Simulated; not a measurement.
**Bands by layer and vacuum level of bilayer InSe**

Wanted: the bands by layer, the work function or ionisation potential, and valence spectra of bilayer InSe. Spin–orbit coupling is left out of the bands unless a step names it.

From the literature, measured:
- Band energy, 2L, splitting at Gamma between v and v1 (±3/2): 0.87 eV (micro-ARPES; exfoliated bilayer under graphene; 100 K; Graphene-covered film; difference of two fitted band energies). “Indirect to direct gap crossover in two-dimensional InSe revealed by ARPES”, 2019, arxiv:1901.06943.

Main program and level: unnamed code; DFT, LDA, plane-wave PAW, default files, scalar-relativistic.

## 1. Set-up

The structure is hexagonal, space group P-6m2 (No. 187). Conventional cell: a = 4.047 Å, b = 4.047 Å, c = 18.052 Å, α = 90.00°, β = 90.00°, γ = 120.00°. Nearest to In lie 3 Se at 2.65 Å and 1 In at 2.79 Å. Nearest to Se lie 3 In at 2.65 Å. Nearest to Se lie 3 In at 2.65 Å. Farther neighbours and most contacts between anions are not listed.

As a file:

```cif
data_structure
_symmetry_space_group_name_H-M 'P 1'
_symmetry_Int_Tables_number 1
_cell_length_a 4.0473
_cell_length_b 4.0473
_cell_length_c 18.0521
_cell_angle_alpha 90.000
_cell_angle_beta 90.000
_cell_angle_gamma 120.000
_cell_volume 256.09
loop_
_atom_site_label
_atom_site_type_symbol
_atom_site_fract_x
_atom_site_fract_y
_atom_site_fract_z
_atom_site_occupancy
In1 In 0.33333 0.66667 0.07739 1
In2 In 0.33333 0.66667 0.92261 1
In3 In 0.00000 0.00000 0.42261 1
In4 In 0.00000 0.00000 0.57739 1
Se5 Se 0.33333 0.66667 0.35298 1
Se6 Se 0.33333 0.66667 0.64702 1
Se7 Se 0.66667 0.33333 0.14700 1
Se8 Se 0.66667 0.33333 0.85300 1
```

## 2. The crystal that the slab is cut from

The crystal itself, as given and without relaxation, is the reference for what the surface changes.

Contents of input.yaml:

```yaml
crystal:
  lattice:
    - [4.0473293151, 0.0, 0.0]
    - [-2.0236646576, 3.5050900044, 0.0]
    - [0.0, 0.0, 18.05206491]
  atoms:
    - { symbol: In, position: [0.3333333333, 0.6666666667, 0.07739049] }
    - { symbol: In, position: [0.3333333333, 0.6666666667, 0.92260951] }
    - { symbol: In, position: [0.0, 0.0, 0.42260632] }
    - { symbol: In, position: [0.0, 0.0, 0.57739368] }
    - { symbol: Se, position: [0.3333333333, 0.6666666667, 0.35298428] }
    - { symbol: Se, position: [0.3333333333, 0.6666666667, 0.64701572] }
    - { symbol: Se, position: [0.6666666667, 0.3333333333, 0.14699993] }
    - { symbol: Se, position: [0.6666666667, 0.3333333333, 0.85300007] }
kpoints:
  mp_grid: { grid: [12, 12, 2] }
scf:
  occupations: { method: fermi_dirac, width: 0.02 }
  n_extra_bands: 14
hamiltonian:
  xc: lda
  pseudopotentials: { kind: paw }
output:
  forces: true
  stress: true
  dos:
    projected: true
    de: 0.05
    e_range: [-30, 12]
    nscf_kmesh: { grid: [12, 12, 4] }
```

The run is started by

```bash
> dft run input.yaml --threads 4 --pin off --max-ram 14336MiB --backend cpu --events-out ev --progress --plain --runs-dir out
```

Numbers of over 12 decimals in the logs are rounded to 6 here.

Output:

```text
scf.n_extra_bands = 14 over 58 filled bands (N_el = 116.0): the run solves 72 bands
Engine: dft, aarch64-unknown-linux-gnu
Pseudopotentials: kind: paw
Pseudopotential: In, paw, valence charge 13, recommended cutoff 420 eV (normal), In.paw
Pseudopotential: Se, paw, valence charge 16, recommended cutoff 420 eV (normal), Se.paw
Functional definition: SPW92
  exchange = slater_x
  correlation = pw_c
Crystal: 8 atoms, lattice volume = 256.091 Å³
Basis set: ecut = 420 eV, 4981 PW (Γ)
Bands: 72, of which v1, the nominal top of the filled ones, is band 58 counted from 1 (57 counted from 0)
Symmetry: 12 space group operations
Space group: P-6m2 (ITA 187), of the structure as read, at distance tolerance 6.4e-5 Å
k-points: 38 of 288 (time reversal used)
Non-local potential: In, projectors of the file, l = 0: 2, l = 1: 2, l = 2: 2, l = 3: 2
Non-local potential: Se, projectors of the file, l = 0: 2, l = 1: 2, l = 2: 3, l = 3: 1
PAW form: soft (Blöchl's): semilocal exchange-correlation on the pseudo side does not see the compensation charge
PAW frozen core: In, regenerated for the run's functional, and the local potential with it (the file was generated under x = pbe(κ = 0.804, μ = 0.219515), c = pbe(β = 0.066725))
PAW frozen core: Se, regenerated for the run's functional, and the local potential with it (the file was generated under x = pbe(κ = 0.804, μ = 0.219515), c = pbe(β = 0.066725))
PAW one-centre angular grid: In, 590 points (default); XC on 64 Gauss nodes
PAW one-centre angular grid: Se, 590 points (default); XC on 64 Gauss nodes
Initial density: superposition of atomic densities (neutral atoms: chi_scale 0, normalization atom), corrected by the library's trained network
Initial wavefunctions: pseudopotential atomic-orbital guess
Functional: x = slater, c = lda
SCF iter   1: F=—  HF=-43365.310517 eV  |F-HF|=—  |Δ(HF+E_count)|=         —  Δρ=6.65e-3  dr2=1.13e-1  ethr=1.77e-3  ⟨swp⟩=6.1  Hψ=10899  notcnv=0  defer=12
preconditioner: auto → Resta (q_TF=auto, 2.391 Å⁻¹)  ε∞=3.1  [insulator: Δε(μ)=0.483 eV  Ē_g=14.118 eV  σ=0.020 eV  W_gap=1.00  n_scr=66 (ndim 8)  ℏωp=20.2 eV  f_vac=0.164  D(μ)=0.00/eV (n_scr^D=0)  ε∞_Penn≈3.1]
SCF iter   2: F=—  HF=-43365.282046 eV  |F-HF|=—  |Δ(HF+E_count)|=   2.85e-2  Δρ=2.73e-3  dr2=1.15e-2  ethr=9.75e-5  ⟨swp⟩=3.2  Hψ=4796  notcnv=0  defer=360
SCF iter   3: F=—  HF=-43365.279795 eV  |F-HF|=—  |Δ(HF+E_count)|=   2.25e-3  Δρ=9.49e-4  dr2=2.17e-3  ethr=9.95e-6  ⟨swp⟩=2.0  Hψ=3992  notcnv=0  defer=360
SCF iter   4: F=—  HF=-43365.279527 eV  |F-HF|=—  |Δ(HF+E_count)|=   2.68e-4  Δρ=2.72e-4  dr2=2.00e-4  ethr=1.87e-6  ⟨swp⟩=2.0  Hψ=2868  notcnv=0  defer=360
SCF iter   5: F=—  HF=-43365.279543 eV  |F-HF|=—  |Δ(HF+E_count)|=   1.62e-5  Δρ=5.48e-5  dr2=9.48e-6  ethr=1.72e-7  ⟨swp⟩=2.0  Hψ=2752  notcnv=0  defer=360
SCF iter   6: F=—  HF=-43365.279526 eV  |F-HF|=—  |Δ(HF+E_count)|=   1.75e-5  Δρ=1.14e-5  dr2=5.44e-7  ethr=8.17e-9  ⟨swp⟩=3.0  Hψ=4004  notcnv=0  defer=360
SCF iter   7: F=-43365.279526 eV  HF=-43365.279526 eV  |F-HF|=2.91e-8  |Δ(HF+E_count)|=   1.92e-7  Δρ=3.41e-6  dr2=4.08e-8  ethr=8.62e-11  ⟨swp⟩=9.7  Hψ=12920  notcnv=0
SCF 1 converged in 7 iterations: F = -43365.279526 eV  dr2 = 4.08e-8
  greatest PAW one-centre occupation: 1.000 electrons in one spin orbital (limit 2), on the Se atom at site 5 (counted from 0), in its partial waves of l = 2
NSCF: frozen V_eff on 57 k-points
SCF converged after 7 iterations
Free energy (F): -43365.279526 eV
Harris-Foulkes:  -43365.279526 eV  (|F-HF|=2.91e-8)
Internal energy: -43365.279526 eV  (E = F + TS)
E sigma→0 (E₀):  -43365.279526 eV
Entropy (-TS):   -0.000000 eV (-0.000 meV/atom)
Fermi energy:    5.879043 eV
--- Per-component energies (eV) ---
  E_band       = -1991.005524
  E_kinetic    = 1447.886991
  E_local      = -17012.167049  (includes V_loc(G=0)·N_el)
  E_nonlocal   = -875.566290
  E_hartree    = 7802.122842
  E_xc         = -1265.373177
  E_vxc        = -794.369747  (∫ρ·V_xc dr)
  E_paw        = -23370.510797  (= ΣΔE_a)
  E_vpaw       = -361.041655  (= ΣTr[D̂ρ^β])
  E_aug_tail   = -0.002354  (compensation charges beyond the density's cutoff)
  E_ewald      = -10101.677288
  E_core_change = 10.007595  (= ΣΔE_core)
  E_smearing   = -0.000000  (= −TS)
  E_closure    = -0.000000  (closes the sum)
  Σ components = -43365.279526   (vs F -43365.279526, Δ=0.00e0)
--- Forces (eV/Å), atoms counted from 1 ---
  atom   1  In    -0.00000000     0.00000000    -0.01512479
  atom   2  In    -0.00000000     0.00000000     0.01512479
  atom   3  In    -0.00000000    -0.00000000     0.01514151
  atom   4  In    -0.00000000    -0.00000000    -0.01514151
  atom   5  Se     0.00000000     0.00000000     0.15240140
  atom   6  Se     0.00000000     0.00000000    -0.15240140
  atom   7  Se     0.00000000     0.00000000    -0.15278934
  atom   8  Se     0.00000000     0.00000000     0.15278934
  max |Σ_I F_I| component: 2.78e-17 eV/Å
--- Stress (GPa, compression-positive) ---
       -2.350219       0.000000       0.000000
       -0.000000      -2.350219       0.000000
        0.000000       0.000000      -2.126286
  P = ⅓ Tr σ = -2.2756 GPa (-22.756 kbar)
--- Band table (eV; the first three rows and the last of 38) ---
  k-point 0: bands = [... 54 lower, 4.6304, 4.6802, 4.6802, 5.6176, 6.1179, 6.9724, 7.6747, 7.7225, ... 10 higher]
  k-point 1: bands = [... 54 lower, 4.6628, 4.6628, 5.0052, 5.0169, 6.6465, 6.6619, 7.7024, 7.7088, ... 10 higher]
  k-point 2: bands = [... 54 lower, 4.5493, 4.6071, 4.8120, 5.5956, 6.6182, 7.2680, 8.0564, 8.1050, ... 10 higher]
  k-point 37: bands = [... 54 lower, 3.7493, 3.8539, 4.0405, 4.1421, 7.6434, 7.7143, 8.1230, 8.2069, ... 10 higher]
```

Wall time 43 s (4 threads of Arm Neoverse V2, shared host); peak memory 1.1 GiB.

In the SCF lines HF is the Harris–Foulkes energy and dr2 the Hartree energy of the density residual, in eV; the loop may stop once dr2 is under the threshold and the program's other checks hold. Hψ counts applications of the Hamiltonian.

Numbers from this step:

```yaml
free_energy: -43365.2795 eV
fermi_energy: 5.879 eV
symmetry_operations: 12
pressure: -2.276 GPa
gap_on_the_k_mesh: 0.5002 eV
zero_of_energy: valence-band maximum
share_of_occupied_states_in_no_projected_shell: 0.0026 of the occupied states in the window
```

Simulated valence spectra by photon energy, shown to 13 eV, since a deeper line would dwarf them at some energies; the 100 % can be that line's tail at the edge; this run's widths, added to any smearing of the DOS itself: Gaussian 0.2 eV, Lorentzian 0.2 eV plus 0.08 an eV of depth. The intensity by binding energy, zero at the valence-band maximum; values in % of the maximum within 13 eV:

| binding energy (eV) | 21.2 eV | 40.8 eV | 60 eV | 1486.7 eV | 5414.7 eV |
| --- | --- | --- | --- | --- | --- |
| -1.0 | 1.65 | 0.925 | 0.833 | 1.36 | 1.77 |
| -0.5 | 2.68 | 1.08 | 0.927 | 1.78 | 2.46 |
| 0.0 | 7.96 | 1.63 | 1.18 | 3.73 | 5.72 |
| 0.5 | 27.0 | 3.47 | 1.96 | 10.7 | 17.7 |
| 1.0 | 43.8 | 5.21 | 2.76 | 16.9 | 28.1 |
| 1.5 | 70.5 | 7.82 | 3.90 | 25.8 | 41.7 |
| 2.0 | 98.0 | 10.3 | 4.93 | 35.0 | 55.5 |
| 2.5 | 69.1 | 7.83 | 3.97 | 25.6 | 41.6 |
| 3.0 | 49.3 | 6.13 | 3.33 | 19.5 | 32.8 |
| 3.5 | 25.0 | 4.04 | 2.63 | 11.6 | 20.7 |
| 4.0 | 14.2 | 3.25 | 2.47 | 8.64 | 16.7 |
| 4.5 | 13.4 | 3.38 | 2.65 | 8.83 | 17.6 |
| 5.0 | 17.9 | 4.09 | 3.10 | 11.6 | 24.3 |
| 5.5 | 16.7 | 4.42 | 3.49 | 13.0 | 29.3 |
| 6.0 | 16.2 | 4.86 | 3.97 | 14.6 | 34.7 |
| 6.5 | 6.27 | 3.84 | 3.49 | 7.36 | 14.3 |
| 7.0 | 2.62 | 3.79 | 3.64 | 5.12 | 7.65 |
| 7.5 | 1.52 | 4.19 | 4.11 | 4.91 | 6.21 |
| 8.0 | 1.03 | 4.81 | 4.76 | 5.29 | 6.12 |
| 8.5 | 0.762 | 5.66 | 5.62 | 6.03 | 6.69 |
| 9.0 | 0.594 | 6.80 | 6.77 | 7.16 | 7.82 |
| 9.5 | 0.480 | 8.37 | 8.35 | 8.80 | 9.66 |
| 10.0 | 0.398 | 10.6 | 10.6 | 11.2 | 12.7 |
| 10.5 | 0.336 | 13.9 | 13.9 | 15.2 | 17.9 |
| 11.0 | - | 19.5 | 19.5 | 22.2 | 28.4 |
| 11.5 | - | 29.6 | 29.7 | 36.3 | 52.1 |
| 12.0 | - | 45.0 | 45.1 | 56.6 | 83.9 |
| 12.5 | - | 63.0 | 63.1 | 71.2 | 90.3 |

The spectra weight each projected shell by its atomic cross section (Dirac–Hartree–Slater) and angular factor, for linear light with the analyser at 54.7° from the polarisation. Broadening, on top of any smearing of the DOS itself: a Gaussian of 0.2 eV and a Lorentzian of 0.2 eV plus 0.08 times the binding energy (full widths), Fermi edge at 300 K. Curves are cut 10 eV under the photon energy, above any shell that the free atom's threshold puts out of reach, or at the lower edge of the window: 10.9 eV at 21.2 eV, 16.1 eV at 40.8 eV, 16.1 eV at 60 eV, 16.1 eV at 1486.7 eV and 16.1 eV at 5414.7 eV. Dipole terms alone, which is rough above 3 keV; no background, satellites or final-state effects.

How the area divides among the shells (%):

```
shell  21.2 eV  40.8 eV  60 eV  1486.7 eV  5414.7 eV
In 5s      0.1      0.2    0.2        1.6        5.7
In 5p      5.2      0.3    0.1        1.1        2.6
In 4d      0.0     96.9   98.5       83.8       63.5
Se 4s      0.0      0.4    0.5        5.2       16.0
Se 4p     94.7      2.2    0.7        8.4       12.3
```

Cross sections used, in Mb an electron:

```
shell  21.2 eV  40.8 eV  60 eV  1486.7 eV  5414.7 eV
In 5s   0.0079    0.041  0.042     5.0e-4     4.3e-5
In 5p     0.37    0.050  0.018     2.4e-4     1.4e-5
In 4d        -      2.9    3.0     0.0031     5.7e-5
Se 4s        -    0.075  0.091     0.0011     8.1e-5
Se 4p      2.0     0.14  0.044     6.9e-4     2.4e-5
```

## 3. Relaxing the atoms

System of this step: InSe. The cell holds 8 atoms: 4 Se and 4 In. Its edges and angles: a = 4.047 Å, b = 4.047 Å, c = 29.334 Å, α = 90.0°, β = 90.0°, γ = 120.0°. It derives from InSe. How the cell was made: sheets cut from a layered crystal; 2 sheets. Regions: L1, 1 atom (1 Se); L2, 1 atom (1 In); L3, 1 atom (1 In); rest, 5 atoms (3 Se and 2 In). Vacuum lies along c.

Levels and vacuum steps follow bond lengths, so the atoms are relaxed first. A dispersion term is on, which sets the spacing of the sheets. Its parameters are those fitted for PBE, a rough choice beside LDA, which binds strongly by itself.

Contents of input.yaml:

```yaml
crystal:
  lattice:
    - [4.047329315, 0.0, 0.0]
    - [-2.023664658, 3.505090004, 0.0]
    - [0.0, 0.0, 29.3336220534]
  atoms:
    - { symbol: Se, position: [0.666666667, 0.333333333, 0.744320698] }
    - { symbol: In, position: [0.333333333, 0.666666667, 0.701482684] }
    - { symbol: In, position: [0.333333333, 0.666666667, 0.606229657] }
    - { symbol: Se, position: [0.666666667, 0.333333333, 0.563391642] }
    - { symbol: Se, position: [0.333333333, 0.666666667, 0.436627792] }
    - { symbol: In, position: [0.0, 0.0, 0.393782024] }
    - { symbol: In, position: [0.0, 0.0, 0.29852507] }
    - { symbol: Se, position: [0.333333333, 0.666666667, 0.255679302] }
kpoints:
  mp_grid: { grid: [6, 6, 1] }
scf:
  occupations: { method: fermi_dirac, width: 0.02 }
  n_extra_bands: 8
hamiltonian:
  xc: lda
  pseudopotentials: { kind: paw }
  dispersion: d3bj
output:
  forces: true
  write_potential: true
  volumetric_format: []
relax:
  f_tol: 0.03
  max_steps: 45
```

Output:

```text
Warning: the engine holds no damping parameters fitted to this dispersion correction and functional, so the run takes those fitted to pbe (hamiltonian.dispersion, under Limitations)
[...]
Crystal: 8 atoms, lattice volume = 416.134 Å³
Basis set: ecut = 420 eV, 8151 PW (Γ)
Bands: 66, of which v1, the nominal top of the filled ones, is band 58 counted from 1 (57 counted from 0)
Symmetry: 6 space group operations
[...]
k-points: 7 of 36 (time reversal used)
[...]
SCF iter   1: F=—  HF=-43367.181200 eV  |F-HF|=—  |Δ(HF+E_count)|=         —  Δρ=5.30e-3  dr2=1.65e-1  ethr=1.77e-3  ⟨swp⟩=8.3  Hψ=1998  notcnv=0
[...]
SCF iter   6: F=-43367.145197 eV  HF=-43367.145206 eV  |F-HF|=9.05e-6  |Δ(HF+E_count)|=   3.35e-6  Δρ=4.32e-5  dr2=1.77e-5  ethr=1.94e-8  ⟨swp⟩=10.1  Hψ=4101  notcnv=0
SCF 1 converged in 6 iterations: F = -43367.145197 eV  dr2 = 1.77e-5
[...]
relax step   1: F+E_penalty+E_count = -43367.14519735 eV  Δ(F+E_penalty+E_count) = +0.000e0 eV  max|allowed force component| = 3.140e-1 eV/Å  Δτ_max = 0.0000 Å  (6 SCF iters, dr2 threshold 2.25e-5 eV, accepted)
[...]
iter 1 solved again at ethr=7.07e-5 eV; its pass at ethr=3.10e-3 eV (dr2=8.21e-2 eV) is discarded
[...]
SCF iter   7: F=-43367.179609 eV  HF=-43367.179613 eV  |F-HF|=4.56e-6  |Δ(HF+E_count)|=   1.85e-6  Δρ=1.42e-5  dr2=5.20e-6  ethr=5.31e-9  ⟨swp⟩=10.3  Hψ=4175  notcnv=0
SCF 2 converged in 7 iterations: F = -43367.179609 eV  dr2 = 5.20e-6
[...]
relax step   2: F+E_penalty+E_count = -43367.17960856 eV  Δ(F+E_penalty+E_count) = -3.441e-2 eV  max|allowed force component| = 3.629e-1 eV/Å  Δτ_max = 0.1946 Å  (7 SCF iters, dr2 threshold 6.16e-6 eV, accepted)
SCF iter   1: F=—  HF=-43367.320712 eV  |F-HF|=—  |Δ(HF+E_count)|=         —  Δρ=6.81e-3  dr2=1.33e-1  ethr=1.28e-3  ⟨swp⟩=6.0  Hψ=1381  notcnv=0
[...]
SCF iter   7: F=-43367.284772 eV  HF=-43367.284778 eV  |F-HF|=5.87e-6  |Δ(HF+E_count)|=   1.77e-6  Δρ=1.55e-5  dr2=6.53e-6  ethr=7.10e-9  ⟨swp⟩=10.1  Hψ=4187  notcnv=0
SCF 3 converged in 7 iterations: F = -43367.284772 eV  dr2 = 6.53e-6
relax step   3: F+E_penalty+E_count = -43367.28477219 eV  Δ(F+E_penalty+E_count) = -1.052e-1 eV  max|allowed force component| = 1.372e-1 eV/Å  Δτ_max = 0.1930 Å  (7 SCF iters, dr2 threshold 8.23e-6 eV, accepted)
[...]
relax step   4: F+E_penalty+E_count = -43367.38094287 eV  Δ(F+E_penalty+E_count) = -9.617e-2 eV  max|allowed force component| = 7.976e-2 eV/Å  Δτ_max = 0.1989 Å  (8 SCF iters, dr2 threshold 2.69e-6 eV, accepted)
[...]
relax step   5: F+E_penalty+E_count = -43367.45023756 eV  Δ(F+E_penalty+E_count) = -6.929e-2 eV  max|allowed force component| = 7.151e-2 eV/Å  Δτ_max = 0.1929 Å  (8 SCF iters, dr2 threshold 9.09e-7 eV, accepted)
[...]
relax step   6: F+E_penalty+E_count = -43367.45471056 eV  Δ(F+E_penalty+E_count) = -4.473e-3 eV  max|allowed force component| = 1.198e-1 eV/Å  Δτ_max = 0.1525 Å  (7 SCF iters, dr2 threshold 1.73e-6 eV, accepted)
[...]
relax step   7: F+E_penalty+E_count = -43367.46119188 eV  Δ(F+E_penalty+E_count) = -6.481e-3 eV  max|allowed force component| = 4.929e-3 eV/Å  Δτ_max = 0.0515 Å  (5 SCF iters, dr2 threshold 1.15e-5 eV, accepted)
[...]
SCF iter   5: F=-43367.461195 eV  HF=-43367.461195 eV  |F-HF|=2.02e-9  |Δ(HF+E_count)|=   1.07e-8  Δρ=1.02e-6  dr2=8.68e-9  ethr=8.62e-11  ⟨swp⟩=9.0  Hψ=2939  notcnv=0
SCF 8 converged in 5 iterations: F = -43367.461195 eV  dr2 = 8.68e-9
relax step   8: F+E_penalty+E_count = -43367.46119477 eV  Δ(F+E_penalty+E_count) = -2.884e-6 eV  max|allowed force component| = 5.407e-3 eV/Å  Δτ_max = 0.0000 Å  (5 SCF iters, accepted)
NSCF: frozen V_eff on 7 k-points
the band table was solved once a step of the walk had ended and its energy, with any forces and stress, was formed, with the checks that follow a solve (2142 applications of the Hamiltonian). They found nothing against the state; the energy, forces and stress were not computed again (output.eigenvalues in the input reference)
WARN: The output density's exchange-correlation potential varies sharply where the density is thin. Do not read a vacuum level from v_tot or v_xc, or from such a field of the output density. On a cell that repeats whose density bears no net charge and no dipole along the vacuum's axis use v_es (v_loc + v_h of the components); under efield.dipole_correction with no amplitude use v_es + v_field, which holds any externa [...]
SCF converged after 5 iterations
Free energy (F): -43367.461195 eV
[...]
Internal energy: -43367.461195 eV  (E = F + TS)
E sigma→0 (E₀):  -43367.461195 eV
Fermi energy:    1.634292 eV
[...]
--- Forces (eV/Å), atoms counted from 1 ---
  atom   1  Se    -0.00000000    -0.00000000     0.00178206
  atom   2  In     0.00000000     0.00000000     0.00170659
  atom   3  In    -0.00000000     0.00000000     0.00025627
  atom   4  Se     0.00000000    -0.00000000     0.00490511
  atom   5  Se    -0.00000000    -0.00000000     0.00137439
  atom   6  In     0.00000000     0.00000000    -0.00542492
  atom   7  In     0.00000000     0.00000000    -0.00272045
  atom   8  Se    -0.00000000    -0.00000000    -0.00202308
  max |Σ_I F_I| component: 1.44e-4 eV/Å
--- Band table (eV; the first three rows and the last of 7) ---
  k-point 0: bands = [... 54 lower, 0.3070, 0.3070, 0.3329, 1.2088, 1.9443, 2.8500, 3.3780, 3.5159, ... 4 higher]
  k-point 1: bands = [... 54 lower, -0.0904, 0.0829, 0.7925, 1.2884, 3.1097, 3.3660, 4.0138, 4.0903, ... 4 higher]
  k-point 2: bands = [... 54 lower, -0.4353, -0.3533, 0.3368, 0.6066, 2.9956, 3.1685, 3.3730, 3.6638, ... 4 higher]
  k-point 6: bands = [... 54 lower, -0.6643, -0.4302, -0.3355, 0.0372, 3.3095, 3.4757, 4.1152, 4.1685, ... 4 higher]
--- Relaxed structure (8 steps of the walk, 8 accepted, 0 SCFs on fresh bases) ---
  F+E_penalty+E_count = -43367.46119477 eV   max|allowed force component| = 5.407e-3 eV/Å
  atoms:
    - { symbol: Se, position: [0.666667, 0.333333, 0.718229] }
    - { symbol: In, position: [0.333333, 0.666667, 0.677058] }
    - { symbol: In, position: [0.333333, 0.666667, 0.584356] }
    - { symbol: Se, position: [0.666667, 0.333333, 0.543295] }
    - { symbol: Se, position: [0.333333, 0.666667, 0.456602] }
    - { symbol: In, position: [-3.1143325708909586e-17, 0, 0.415659] }
    - { symbol: In, position: [-3.15471834691446e-17, 1.1070067553308348e-18, 0.323010] }
    - { symbol: Se, position: [0.333333, 0.666667, 0.281829] }
```

Wall time 28 s (4 threads); peak memory 0.88 GiB; 1.8 min of CPU time.

Relaxation path:

```csv
step,energy less that of the first step (eV),largest force component (eV/Å)
1,0.0000,0.3140
2,-0.0344,0.3629
3,-0.1396,0.1372
4,-0.2357,0.0798
5,-0.3050,0.0715
6,-0.3095,0.1198
7,-0.3160,0.0049
8,-0.3160,0.0054
```

The run keeps the 6 symmetry operations that it works with, so distortions that break them were not tested.

The atoms that moved most (Å):

| atom | dx | dy | dz | length |
| --- | --- | --- | --- | --- |
| Se8 | 0.000 | 0.000 | 0.767 | 0.767 |
| Se1 | 0.000 | 0.000 | -0.765 | 0.765 |
| In7 | 0.000 | 0.000 | 0.718 | 0.718 |
| In2 | 0.000 | 0.000 | -0.716 | 0.716 |
| In6 | 0.000 | 0.000 | 0.642 | 0.642 |
| In3 | 0.000 | 0.000 | -0.642 | 0.642 |
| Se4 | 0.000 | 0.000 | -0.590 | 0.590 |
| Se5 | 0.000 | 0.000 | 0.586 | 0.586 |

This step gave:

| Property | Result |
| --- | --- |
| free energy | -43367.4612 eV |
| Fermi energy | 1.634 eV |
| symmetry operations | 6 |
| gap on the k-mesh | 0.6559 eV |
| ionisation potential, upper face | 5.683 eV |
| upper vacuum level less the lowest empty level (Kohn–Sham affinity) | 5.027 eV |
| ionisation potential, lower face | 5.683 eV |

Moves this large partly reflect the lattice, which isn't this functional's own: the parent crystal stands at -2.3 GPa.

(Continued in part 2 of 4.)

[Logs are printed without paths, hosts, clocks, repeated set-up lines and the standing remarks that a program may print on its own settings, such as how far it seeks lower states.]

[Hosts, paths, dates, database ids (printed as entryN), source tags and the programs' standing remarks are cut or masked in the printed files.]

[Maps of the electrostatic potential energy from the program leave out the sawtooth potential of an applied field or a dipole correction, so their vacuum need not be flat; work functions include it.]
